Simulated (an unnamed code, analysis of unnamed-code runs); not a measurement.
**F centre in BaF2: optical absorption band against experiment**

Aim: the optical absorption band of the F centre in BaF2, to be set beside the measurement. Set-up: r2SCAN, 96-site cell, r2SCAN lattice, 500 eV, k: the zone centre alone. The model is a cell of 96 host atoms with 1 F taken out. The excitation energy is a difference of total energies with one electron moved up within one spin channel. A meta-GGA costs about twice a GGA and mends lattice constants and part of the gap.

Measured beforehand: Vertical absorption energy: 2.03 eV, by optical absorption (quoted in “Electron-hole and exciton processes in CaF2, SrF2, and BaF2 crystals (Review)”, 2024, P.A. Rodnyi, quoting earlier work (2008)).

Method: plane-wave PAW DFT, r2SCAN; relaxation of all atoms of a defect supercell, in the unnamed code.

### Step 1. Set-up

The cell holds 95 atoms: 32 Ba and 63 F. Its edges and angles: a = 12.389 Å, b = 12.389 Å, c = 12.389 Å, α = 90.0°, β = 90.0°, γ = 90.0°. It derives from BaF2 (space group Fm-3m). Nearest the centre at fractional (0.375, 0.375, 0.375): Ba84 at 2.68 Å, Ba15 at 2.68 Å, Ba49 at 2.68 Å, Ba26 at 2.68 Å, F53 at 3.10 Å, F30 at 3.10 Å, F19 at 3.10 Å, F6 at 3.10 Å.

The host's primitive cell comes from a first run (plane-wave PAW DFT, r2SCAN; relaxation of the host's cell and atoms): vectors of 4.380, 4.380 and 4.380 Å. That is 19.81 Å³ an atom, 0.3 % under the diffraction cell's volume. The supercell is built on it.

### Step 2. Relaxation, charge 0

Every later number rests on the structure around the defect, so the atoms are relaxed at the host's lattice first.

The input, relax/input.yaml:

```yaml
relax:
  f_tol: 0.02
  max_steps: 80
  escape_saddle: false
crystal:
  lattice:
    - [12.38923603, 0.0, 0.0]
    - [0.0, 12.38923603, 0.0]
    - [0.0, 0.0, 12.38923603]
  atoms:
    - { symbol: Ba, position: [0.0, 0.0, 0.0] }
    - { symbol: Ba, position: [0.0, 0.25, 0.25] }
    - { symbol: Ba, position: [0.25, 0.0, 0.25] }
    - { symbol: Ba, position: [0.25, 0.25, 0.0] }
    - { symbol: F, position: [0.125, 0.125, 0.125] }
    - { symbol: F, position: [0.125, 0.375, 0.375] }
    - { symbol: F, position: [0.375, 0.125, 0.375] }
    - { symbol: F, position: [0.375, 0.375, 0.125] }
    - { symbol: F, position: [0.125, 0.125, 0.375] }
    - { symbol: F, position: [0.125, 0.375, 0.125] }
    - { symbol: F, position: [0.375, 0.125, 0.125] }
[... 3 atom lines left out ...]
    - { symbol: Ba, position: [0.25, 0.25, 0.5] }
    - { symbol: F, position: [0.125, 0.125, 0.625] }
[... 2 atom lines left out ...]
    - { symbol: F, position: [0.375, 0.375, 0.625] }
[... 1 atom line left out ...]
    - { symbol: F, position: [0.125, 0.375, 0.625] }
    - { symbol: F, position: [0.375, 0.125, 0.625] }
    - { symbol: F, position: [0.375, 0.375, 0.875] }
[... 2 atom lines left out ...]
    - { symbol: Ba, position: [0.25, 0.5, 0.25] }
[... 1 atom line left out ...]
    - { symbol: F, position: [0.125, 0.625, 0.125] }
[... 1 atom line left out ...]
    - { symbol: F, position: [0.375, 0.625, 0.375] }
[... 1 atom line left out ...]
    - { symbol: F, position: [0.125, 0.625, 0.375] }
[... 1 atom line left out ...]
    - { symbol: F, position: [0.375, 0.625, 0.125] }
    - { symbol: F, position: [0.375, 0.875, 0.375] }
    - { symbol: Ba, position: [0.0, 0.5, 0.5] }
[... 1 atom line left out ...]
    - { symbol: Ba, position: [0.25, 0.5, 0.75] }
    - { symbol: Ba, position: [0.25, 0.75, 0.5] }
    - { symbol: F, position: [0.125, 0.625, 0.625] }
[... 5 atom lines left out ...]
    - { symbol: F, position: [0.375, 0.625, 0.625] }
[... 2 atom lines left out ...]
    - { symbol: Ba, position: [0.5, 0.25, 0.25] }
[... 2 atom lines left out ...]
    - { symbol: F, position: [0.625, 0.125, 0.125] }
    - { symbol: F, position: [0.625, 0.375, 0.375] }
[... 2 atom lines left out ...]
    - { symbol: F, position: [0.625, 0.125, 0.375] }
    - { symbol: F, position: [0.625, 0.375, 0.125] }
[... 1 atom line left out ...]
    - { symbol: F, position: [0.875, 0.375, 0.375] }
    - { symbol: Ba, position: [0.5, 0.0, 0.5] }
    - { symbol: Ba, position: [0.5, 0.25, 0.75] }
[... 1 atom line left out ...]
    - { symbol: Ba, position: [0.75, 0.25, 0.5] }
    - { symbol: F, position: [0.625, 0.125, 0.625] }
[... 4 atom lines left out ...]
    - { symbol: F, position: [0.625, 0.375, 0.625] }
[... 2 atom lines left out ...]
    - { symbol: Ba, position: [0.5, 0.5, 0.0] }
    - { symbol: Ba, position: [0.5, 0.75, 0.25] }
    - { symbol: Ba, position: [0.75, 0.5, 0.25] }
[... 1 atom line left out ...]
    - { symbol: F, position: [0.625, 0.625, 0.125] }
[... 3 atom lines left out ...]
    - { symbol: F, position: [0.625, 0.625, 0.375] }
[... 3 atom lines left out ...]
    - { symbol: Ba, position: [0.5, 0.5, 0.5] }
[... 3 atom lines left out ...]
    - { symbol: F, position: [0.625, 0.625, 0.625] }
[... 6 atom lines left out ...]
    - { symbol: F, position: [0.875, 0.875, 0.875] }
basis:
  ecutwfc: 500
  xc_grid: 2
hamiltonian:
  xc: r2scan
kpoints:
  mp_grid: { grid: [1, 1, 1] }
magnetization:
  spin_polarized: true
  initial_magnetization: 1
  spin_locking: { lock_magnetization: hard }
scf:
  occupations: { method: fermi_dirac, width: 0.01 }
  max_iter: 120
output:
  forces: true
checkpoint:
  write: "../relax.run"
  compress: false
  write_wavefunctions: true
  write_every: 100000
```

Command:

```console
dft run input.yaml --threads 2 --pin off --max-ram 4710MiB --backend cpu --events-out ev --progress --plain --runs-dir out
```

Numbers of over 12 decimals in the logs are rounded to 6 here.

What it wrote:

```text
[... repeated set-up lines and file paths are left out, and long positions are rounded to six places ...]
Warning: This run holds its total moment fixed (magnetization.spin_locking.lock_magnetization: hard) and mixes its density by anderson or broyden (scf.mixing.algorithm, typed or taken by auto). [...]
Engine: dft, x86_64-unknown-linux-gnu
Pseudopotentials: kind: paw
Pseudopotential: Ba, paw, valence charge 10, recommended cutoff 500 eV (meta_gga), Ba.paw
Pseudopotential: F, paw, valence charge 7, recommended cutoff 500 eV (meta_gga), F.paw
Functional definition: r2SCAN
  parameter k0 = 0.174
  parameter k1 = 0.065
  parameter a1 = 4.9479
  exchange = r2scan_x(k0 = k0, k1 = k1, a1 = a1)
  correlation = r2scan_c
Crystal: 95 atoms, lattice volume = 1901.663 Å³
Basis set: ecut = 500 eV, 48489 PW (Γ), exchange–correlation on 192×192×192 points (8 copies of the dense FFT grid, shifted against one another)
Bands: 476, of which v1, the nominal top of the filled ones, is band 381 counted from 1 (380 counted from 0)
Symmetry: 24 space group operations
Space group: P-43m (ITA 215), of the structure as read, at distance tolerance 1.2e-4 Å
Magnetic group: BNS 215.70 (UNI 1572), of the structure as read, at distance tolerance 1.2e-4 Å
k-points: 1
Non-local potential: Ba, projectors of the file, l = 0: 3, l = 1: 2, l = 2: 2, l = 3: 2
Non-local potential: F, projectors of the file, l = 0: 2, l = 1: 2, l = 2: 1
PAW form: soft (Blöchl's): semilocal exchange-correlation on the pseudo side does not see the compensation charge
PAW frozen core: Ba, regenerated for the run's functional (the file was generated under x = pbe(κ = 0.804, μ = 0.219515), c = pbe(β = 0.066725))
PAW frozen core: F, regenerated for the run's functional (the file was generated under x = pbe(κ = 0.804, μ = 0.219515), c = pbe(β = 0.066725))
PAW one-centre angular grid: Ba, 302 points (default); XC on 160 Gauss nodes
PAW one-centre angular grid: F, 302 points (default); XC on 160 Gauss nodes
Initial density: superposition of atomic densities (chi_scale 0.1, normalization cell, long waves kept (reshape's long-wave potential 0.37 eV rms))
Starting moments: Σ|m| = 1 μB on 95 of 95 sites
Initial wavefunctions: pseudopotential atomic-orbital guess
Functional: x = r2scan, c = r2scan; τ floored in thin density (d = 2e-4 eV/Å³)
SCF iter   1: F=—  HF=-242158.568937 eV  |F-HF|=—  |Δ(HF+E_count)|=         —  Δρ=6.13e-2 (↑6.13e-2 ↓6.05e-2)  dr2=2.52e2  dr2_τ=6.96e-1  dr2_m=5.75e-2  M=1.000 μB ∫|m|=1.124 μB  β_m=1.20  ethr=3.10e-3  ⟨swp⟩=9.0  Hψ=5416  notcnv=0  defer=118
preconditioner: auto → Resta (q_TF=auto, 2.342 Å⁻¹)  ε∞=4.1  [insulator: Δε(μ)=2.066 eV  Ē_g=11.477 eV  σ=0.010 eV  W_gap=1.00  n_scr=436 (ndim 8)  ℏωp=20.3 eV  f_vac=0.000  D(μ)=0.00/eV (n_scr^D=0)  ε∞_Penn≈4.1]
spin=Collinear: Resta preconditioning applied to the charge; magnetization (m = ρ↑ − ρ↓) channel mixes plain (no charge-response kernel on spin).
SCF iter   2: F=—  HF=-242102.496928 eV  |F-HF|=—  |Δ(HF+E_count)|=    5.61e1  Δρ=1.96e-2 (↑1.93e-2 ↓1.96e-2)  dr2=4.90e1  dr2_τ=7.96e-1  dr2_m=2.61e-3  M=1.000 μB ∫|m|=1.312 μB  β_m=1.20  ethr=3.10e-3  ⟨swp⟩=4.0  Hψ=1814  notcnv=0  defer=183  κ⁻¹=1.0e0(r=1)
SCF iter   3: F=—  HF=-242092.267265 eV  |F-HF|=—  |Δ(HF+E_count)|=    1.02e1  Δρ=1.00e-2 (↑9.95e-3 ↓1.00e-2)  dr2=1.69e1  dr2_τ=3.12e-2  dr2_m=1.78e-3  M=1.000 μB ∫|m|=1.239 μB  β_m=1.20  ethr=3.10e-3  ⟨swp⟩=3.5  Hψ=1329  notcnv=0  defer=183  κ⁻¹=2.3e-2(r=2)
SCF iter   4: F=—  HF=-242089.683062 eV  |F-HF|=—  |Δ(HF+E_count)|=    2.58e0  Δρ=5.14e-3 (↑5.14e-3 ↓5.03e-3)  dr2=3.51e0  dr2_τ=1.68e-2  dr2_m=2.46e-3  M=1.000 μB ∫|m|=1.043 μB  β_m=1.20  ethr=2.23e-3  ⟨swp⟩=3.5  Hψ=1675  notcnv=0  defer=183  κ⁻¹=8.7e-3(r=3)
SCF iter   5: F=—  HF=-242089.160830 eV  |F-HF|=—  |Δ(HF+E_count)|=   5.22e-1  Δρ=2.64e-3 (↑2.61e-3 ↓2.64e-3)  dr2=4.77e-1  dr2_τ=7.26e-3  dr2_m=4.19e-4  M=1.000 μB ∫|m|=1.030 μB  β_m=1.20  ethr=4.61e-4  ⟨swp⟩=4.5  Hψ=2090  notcnv=0  defer=183  κ⁻¹=3.1e-4(r=4)
SCF iter   6: F=—  HF=-242089.430365 eV  |F-HF|=—  |Δ(HF+E_count)|=   2.70e-1  Δρ=1.20e-3 (↑1.20e-3 ↓1.05e-3)  dr2=9.22e-2  dr2_τ=1.14e-3  dr2_m=2.04e-3  M=1.000 μB ∫|m|=1.046 μB  β_m=1.20  ethr=6.27e-5  ⟨swp⟩=4.5  Hψ=1524  notcnv=0  defer=182  κ⁻¹=1.6e-4(r=5)
SCF iter   7: F=—  HF=-242089.489816 eV  |F-HF|=—  |Δ(HF+E_count)|=   5.95e-2  Δρ=4.62e-4 (↑4.62e-4 ↓4.50e-4)  dr2=1.08e-2  dr2_τ=4.74e-4  dr2_m=1.21e-4  M=1.000 μB ∫|m|=1.026 μB  β_m=1.20  ethr=1.21e-5  ⟨swp⟩=4.0  Hψ=1425  notcnv=0  defer=182  κ⁻¹=4.9e-5(r=6)
SCF iter   8: F=—  HF=-242089.497801 eV  |F-HF|=—  |Δ(HF+E_count)|=   7.98e-3  Δρ=3.26e-4 (↑3.26e-4 ↓3.18e-4)  dr2=4.87e-3  dr2_τ=1.91e-4  dr2_m=1.55e-5  M=1.000 μB ∫|m|=1.028 μB  β_m=1.20  ethr=1.41e-6  ⟨swp⟩=3.5  Hψ=1257  notcnv=0  defer=182  κ⁻¹=7.7e-6(r=7)
SCF iter   9: F=—  HF=-242089.506022 eV  |F-HF|=—  |Δ(HF+E_count)|=   8.22e-3  Δρ=6.82e-5 (↑6.64e-5 ↓6.82e-5)  dr2=2.11e-4  dr2_τ=7.00e-6  dr2_m=2.39e-6  M=1.000 μB ∫|m|=1.024 μB  β_m=1.20  ethr=6.40e-7  ⟨swp⟩=3.0  Hψ=1730  notcnv=0  defer=182  κ⁻¹=8.2e-7(r=8)
SCF iter  10: F=—  HF=-242089.506513 eV  |F-HF|=—  |Δ(HF+E_count)|=   4.91e-4  Δρ=4.19e-5 (↑4.19e-5 ↓4.16e-5)  dr2=7.16e-5  dr2_τ=4.04e-6  dr2_m=1.57e-7  M=1.000 μB ∫|m|=1.024 μB  β_m=1.20  ethr=2.77e-8  ⟨swp⟩=2.0  Hψ=1338  notcnv=0  defer=182  κ⁻¹=1.0e-6(r=8)
SCF iter  11: F=—  HF=-242089.506576 eV  |F-HF|=—  |Δ(HF+E_count)|=   6.27e-5  Δρ=1.71e-5 (↑1.71e-5 ↓1.68e-5)  dr2=9.80e-6  dr2_τ=7.55e-7  dr2_m=1.22e-7  M=1.000 μB ∫|m|=1.024 μB  β_m=1.20  ethr=1.31e-9  ⟨swp⟩=2.0  Hψ=2955  notcnv=0  κ⁻¹=6.7e-7(r=8)
SCF iter  12: F=-242089.506602 eV  HF=-242089.506597 eV  |F-HF|=5.15e-6  |Δ(HF+E_count)|=   2.12e-5  Δρ=7.18e-6 (↑6.97e-6 ↓7.18e-6)  dr2=1.45e-6  dr2_τ=1.27e-7  dr2_m=1.02e-8  M=1.000 μB ∫|m|=1.024 μB  ethr=1.29e-9  ⟨swp⟩=3.5  Hψ=2475  notcnv=0
SCF 1 converged in 12 iterations: F = -242089.506602 eV  dr2 = 1.45e-6
  greatest PAW one-centre occupation: 0.950 electrons in one spin orbital (limit 2), on the Ba atom at site 25 (counted from 0), in its partial waves of l = 0
relax step   1: F+E_penalty+E_count = -242089.50660194 eV  Δ(F+E_penalty+E_count) = +0.000e0 eV  max|allowed force component| = 1.371e-1 eV/Å  Δτ_max = 0.0000 Å  (12 SCF iters, dr2 threshold 1.00e-5 eV, accepted)
[... the SCF cycles and remarks between the steps are left out from here to the last step ...]
relax step   2: F+E_penalty+E_count = -242089.22668428 eV  Δ(F+E_penalty+E_count) = +2.799e-1 eV  max|allowed force component| = 4.997e-1 eV/Å  Δτ_max = 0.1941 Å  (12 SCF iters, dr2 threshold 1.17e-6 eV, rejected (line search))
[...]
SCF iter   4: F=—  HF=-242089.520791 eV  |F-HF|=—  |Δ(HF+E_count)|=   1.70e-2  Δρ=3.46e-4 (↑3.39e-4 ↓3.46e-4)  dr2=7.70e-3  dr2_τ=1.22e-4  dr2_m=2.37e-5  M=1.000 μB ∫|m|=1.023 μB  β_m=1.20  ethr=1.22e-5  ⟨swp⟩=4.0  Hψ=1887  notcnv=0  defer=183  κ⁻¹=4.3e-3(r=3)
SCF iter   5: F=—  HF=-242089.525094 eV  |F-HF|=—  |Δ(HF+E_count)|=   4.30e-3  Δρ=1.90e-4 (↑1.90e-4 ↓1.85e-4)  dr2=2.33e-3  dr2_τ=2.03e-5  dr2_m=7.35e-6  M=1.000 μB ∫|m|=1.024 μB  β_m=1.20  ethr=1.01e-6  ⟨swp⟩=3.5  Hψ=1881  notcnv=0  defer=183  κ⁻¹=6.1e-4(r=4)
SCF iter   6: F=—  HF=-242089.525200 eV  |F-HF|=—  |Δ(HF+E_count)|=   1.06e-4  Δρ=8.58e-5 (↑8.06e-5 ↓8.58e-5)  dr2=4.82e-4  dr2_τ=5.52e-6  dr2_m=3.78e-6  M=1.000 μB ∫|m|=1.023 μB  β_m=1.20  ethr=3.06e-7  ⟨swp⟩=2.5  Hψ=1528  notcnv=0  defer=183  κ⁻¹=1.9e-4(r=5)
SCF iter   7: F=—  HF=-242089.525318 eV  |F-HF|=—  |Δ(HF+E_count)|=   1.19e-4  Δρ=3.67e-5 (↑3.67e-5 ↓3.44e-5)  dr2=4.71e-5  dr2_τ=1.29e-6  dr2_m=6.96e-7  M=1.000 μB ∫|m|=1.023 μB  β_m=1.20  ethr=6.34e-8  ⟨swp⟩=3.0  Hψ=1538  notcnv=0  defer=183  κ⁻¹=4.5e-5(r=6)
SCF iter   8: F=—  HF=-242089.525537 eV  |F-HF|=—  |Δ(HF+E_count)|=   2.19e-4  Δρ=2.44e-5 (↑2.42e-5 ↓2.44e-5)  dr2=2.34e-5  dr2_τ=5.62e-7  dr2_m=3.23e-8  M=1.000 μB ∫|m|=1.024 μB  β_m=1.20  ethr=6.19e-9  ⟨swp⟩=2.0  Hψ=1610  notcnv=0  defer=183  κ⁻¹=3.3e-6(r=7)
SCF iter   9: F=—  HF=-242089.525559 eV  |F-HF|=—  |Δ(HF+E_count)|=   2.14e-5  Δρ=4.54e-6 (↑4.48e-6 ↓4.54e-6)  dr2=1.41e-6  dr2_τ=2.29e-8  dr2_m=3.96e-8  M=1.000 μB ∫|m|=1.024 μB  β_m=1.20  ethr=3.07e-9  ⟨swp⟩=2.5  Hψ=1525  notcnv=0  defer=183  κ⁻¹=6.9e-7(r=8)
SCF iter  10: F=—  HF=-242089.525556 eV  |F-HF|=—  |Δ(HF+E_count)|=   2.48e-6  Δρ=3.20e-6 (↑3.20e-6 ↓3.20e-6)  dr2=5.32e-7  dr2_τ=1.40e-8  dr2_m=3.10e-9  M=1.000 μB ∫|m|=1.024 μB  β_m=1.20  ethr=1.86e-10  ⟨swp⟩=2.5  Hψ=1525  notcnv=0  defer=183  κ⁻¹=6.4e-7(r=8)
SCF iter  11: F=—  HF=-242089.525558 eV  |F-HF|=—  |Δ(HF+E_count)|=   1.49e-6  Δρ=1.66e-6 (↑1.66e-6 ↓1.62e-6)  dr2=1.09e-7  dr2_τ=3.15e-9  dr2_m=8.03e-9  M=1.000 μB ∫|m|=1.023 μB  β_m=1.20  ethr=6.99e-11  ⟨swp⟩=2.5  Hψ=1525  notcnv=0  defer=183  κ⁻¹=9.1e-7(r=8)
SCF iter  12: F=-242089.525556 eV  HF=-242089.525556 eV  |F-HF|=1.23e-7  |Δ(HF+E_count)|=   1.30e-6  Δρ=7.67e-7 (↑7.67e-7 ↓7.57e-7)  dr2=2.33e-8  dr2_τ=4.84e-10  dr2_m=4.31e-10  M=1.000 μB ∫|m|=1.024 μB  ethr=1.31e-11  ⟨swp⟩=3.5  Hψ=2481  notcnv=0
SCF 3 converged in 12 iterations: F = -242089.525556 eV  dr2 = 2.33e-8
relax step   3: F+E_penalty+E_count = -242089.52555617 eV  Δ(F+E_penalty+E_count) = -1.895e-2 eV  max|allowed force component| = 1.592e-2 eV/Å  Δτ_max = 0.0430 Å  (12 SCF iters, accepted)
NSCF: frozen V_eff on 1 k-points
the band table was solved once a step of the walk had ended and its energy, with any forces and stress, was formed, with the checks that follow a solve (3907 applications of the Hamiltonian). They found nothing against the state; [...]
iter 1 solved again at ethr=3.07e-12 eV; its pass at ethr=3.10e-3 eV (dr2=2.34e-8 eV) is discarded
SCF iter   1: F=—  HF=-242089.525556 eV  |F-HF|=—  |Δ(HF+E_count)|=         —  Δρ=7.67e-7 (↑7.67e-7 ↓7.58e-7)  dr2=2.33e-8  dr2_τ=4.85e-10  dr2_m=4.31e-10  M=1.000 μB ∫|m|=1.024 μB  β_m=1.20  ethr=3.07e-12  ⟨swp⟩=2.0  Hψ=3386  notcnv=0
SCF iter   2: F=-242089.525556 eV  HF=-242089.525556 eV  |F-HF|=3.61e-9  |Δ(HF+E_count)|=   1.03e-7  Δρ=5.38e-7 (↑5.34e-7 ↓5.38e-7)  dr2=1.35e-8  dr2_τ=2.42e-10  dr2_m=3.93e-11  M=1.000 μB ∫|m|=1.024 μB  ethr=3.07e-12  ⟨swp⟩=3.0  Hψ=1998  notcnv=0
SCF 4 converged in 2 iterations: F = -242089.525556 eV  dr2 = 1.35e-8
NSCF: frozen V_eff on 1 k-points
the band table was solved once a step of the walk had ended and its energy, with any forces and stress, was formed, with the checks that follow a solve (2682 applications of the Hamiltonian). They found nothing against the state; [...]
SCF converged after 2 iterations
Stability not checked: this state was not tested for a lower state beside it, because the mixer in use, unlike msr1, does not test its closes by its own steps (another_mixer; see scf.mixing.algorithm and scf.lower_state_search)
Magnetization: 1.0000 μB (381.0000 up, 380.0000 down)
Absolute magnetization: 1.0258 μB (∫|ρ↑−ρ↓|, with the PAW one-centre terms)
Spin contamination: 0.0006 ħ² per cell (⟨S²⟩ above its minimum at these occupations)
Per-site moments (μB) at R_I (Å): [(3.711378540050819e-5, 1.105918), (0.00023944, 1.106150), (0.00023944, 1.106150), [... 92 left out ...]
Free energy (F): -242089.525556 eV
Harris-Foulkes:  -242089.525556 eV  (|F-HF|=3.61e-9)
Internal energy: -242089.525556 eV  (E = F + TS)
E sigma→0 (E₀):  -242089.525556 eV
Fermi energy:    9.143650 (↑ 9.343717, ↓ 6.181130) eV
--- Per-component energies (eV) ---
  E_band       = -3821.882815
  E_kinetic    = 18577.921568
  E_local      = -49576.571484  (includes V_loc(G=0)·N_el)
  E_nonlocal   = 6359.656427
  E_hartree    = 18838.940022
  E_xc         = -10095.231781
  E_vxc        = -12156.004877  (∫ρ·V_xc dr)
  E_paw        = -180829.828331  (= ΣΔE_a)
  E_vpaw       = -5486.187777  (= ΣTr[D̂ρ^β])
  E_aug_tail   = 0.065637  (compensation charges beyond the density's cutoff)
  E_vtau       = 781.358604  (kinetic-family band-sum trace: ∫τ·v_τ [+ j·A + Jᵃ·Aᵃ] dr)
  E_ewald      = -45364.753256
  E_core_change = 0.275643  (= ΣΔE_core)
  E_smearing   = -0.000000  (= −TS)
  E_closure    = -0.000000  (closes the sum)
  Σ components = -242089.525556   (vs F -242089.525556, Δ=0.00e0)
--- Forces (eV/Å), atoms counted from 1 ---
  atom   1  Ba     0.00184548     0.00184548     0.00184548
  atom   2  Ba     0.00041388     0.00501542     0.00501542
  [... 3 atoms left out ...]
  atom   6  F     -0.01591784    -0.00000000     0.00000000
  atom   7  F      0.00000000    -0.01591784    -0.00000000
  atom   8  F      0.00000000    -0.00000000    -0.01591784
  [... 6 atoms left out ...]
  atom  15  Ba     0.01125018     0.01125018    -0.01125018
  [... 3 atoms left out ...]
  atom  19  F      0.00000000    -0.00000000     0.01591784
  [... 6 atoms left out ...]
  atom  26  Ba     0.01125018    -0.01125018     0.01125018
  [... 3 atoms left out ...]
  atom  30  F      0.00000000     0.01591784    -0.00000000
  [... 18 atoms left out ...]
  atom  49  Ba    -0.01125018     0.01125018     0.01125018
  [... 3 atoms left out ...]
  atom  53  F      0.01591784    -0.00000000     0.00000000
  [... 30 atoms left out ...]
  atom  84  Ba    -0.01125018    -0.01125018    -0.01125018
  [... 11 atoms left out ...]
  max |Σ_I F_I| component: 9.54e-18 eV/Å
--- Band table (eV) ---
  k-point 0 ↑: bands = ["-20.9335", "-20.7676", "-20.7676", "-20.7676", [... 468 left out ...] "13.3661", "13.3661", "13.3661", "13.3851"]
  k-point 0 ↓: bands = ["-20.9294", "-20.7596", "-20.7596", "-20.7596", [... 468 left out ...] "13.3832", "13.3832", "13.3832", "13.3861"]
--- Relaxed structure (3 steps of the walk, 2 accepted, 0 SCFs on fresh bases) ---
  F+E_penalty+E_count = -242089.52555617 eV   max|allowed force component| = 1.592e-2 eV/Å
  atoms:
    - { symbol: Ba, position: [-4.724659750062036e-6, -4.724659750062024e-6, -4.724659750062028e-6] }
    - { symbol: Ba, position: [0.000186, 0.250009, 0.250009] }
    [... 3 atoms left out ...]
    - { symbol: F, position: [0.125508, 0.375, 0.375] }
    - { symbol: F, position: [0.375, 0.125508, 0.375] }
    - { symbol: F, position: [0.375, 0.375, 0.125508] }
    [... 6 atoms left out ...]
    - { symbol: Ba, position: [0.247996, 0.247996, 0.502004] }
    [... 3 atoms left out ...]
    - { symbol: F, position: [0.375, 0.375, 0.624492] }
    [... 6 atoms left out ...]
    - { symbol: Ba, position: [0.247996, 0.502004, 0.247996] }
    [... 3 atoms left out ...]
    - { symbol: F, position: [0.375, 0.624492, 0.375] }
    [... 18 atoms left out ...]
    - { symbol: Ba, position: [0.502004, 0.247996, 0.247996] }
    [... 3 atoms left out ...]
    - { symbol: F, position: [0.624492, 0.375, 0.375] }
    [... 30 atoms left out ...]
    - { symbol: Ba, position: [0.502004, 0.502004, 0.502004] }
    [... 11 atoms left out ...]
```

Run time: 6.3 min. Hardware: 2 threads of AMD EPYC 9R14 (Zen 4), shared host; peak memory 4.3 GiB.

Relaxation path:

```csv
step,energy less that of the first step (eV),largest force component (eV/Å)
1,0.0000,0.1371
2,0.2799,0.4998
3,-0.0190,0.0159
```

Relaxation step 2 was tried and not accepted.

The run keeps the 24 symmetry operations that it works with, so distortions that break them were not tested.

The atoms that moved most (Å):

```csv
atom,dx,dy,dz,length
Ba84,0.025,0.025,0.025,0.043
Ba15,-0.025,-0.025,0.025,0.043
Ba49,0.025,-0.025,-0.025,0.043
Ba26,-0.025,0.025,-0.025,0.043
F52,0.015,-0.015,-0.015,0.025
F16,-0.015,-0.015,0.015,0.025
F28,-0.015,0.015,-0.015,0.025
F88,0.015,0.015,0.015,0.025
```

Neighbours of the ideal centre at the end:

```
atom  distance (Å)
Ba15         2.725
Ba26         2.725
Ba49         2.725
Ba84         2.725
 F53         3.091
 F30         3.091
 F19         3.091
  F6         3.091
  F8         3.091
  F7         3.091
```

Read from the output:

* free energy: -242089.5256 eV
* total moment: 1 μB
* integral of the absolute spin density: 1.026 μB
* spin contamination: 5.62e-4

From the first step to the last the energy fell by 0.019 eV, and the largest move was 0.043 Å (Ba84 and 3 other atoms alike).

(Part 1 of 2 ends here.)

[Logs are printed without paths, hosts, clocks, repeated set-up lines and the standing remarks that a program may print on its own settings, such as how far it seeks lower states.]

[Hosts, paths, dates, database ids (printed as entryN), source tags and the programs' standing remarks are cut or masked in the printed files.]

[For some hosts the program warned that the k-mesh of the response run may be too coarse for force constants and the static dielectric constant; such warnings are not shown here.]
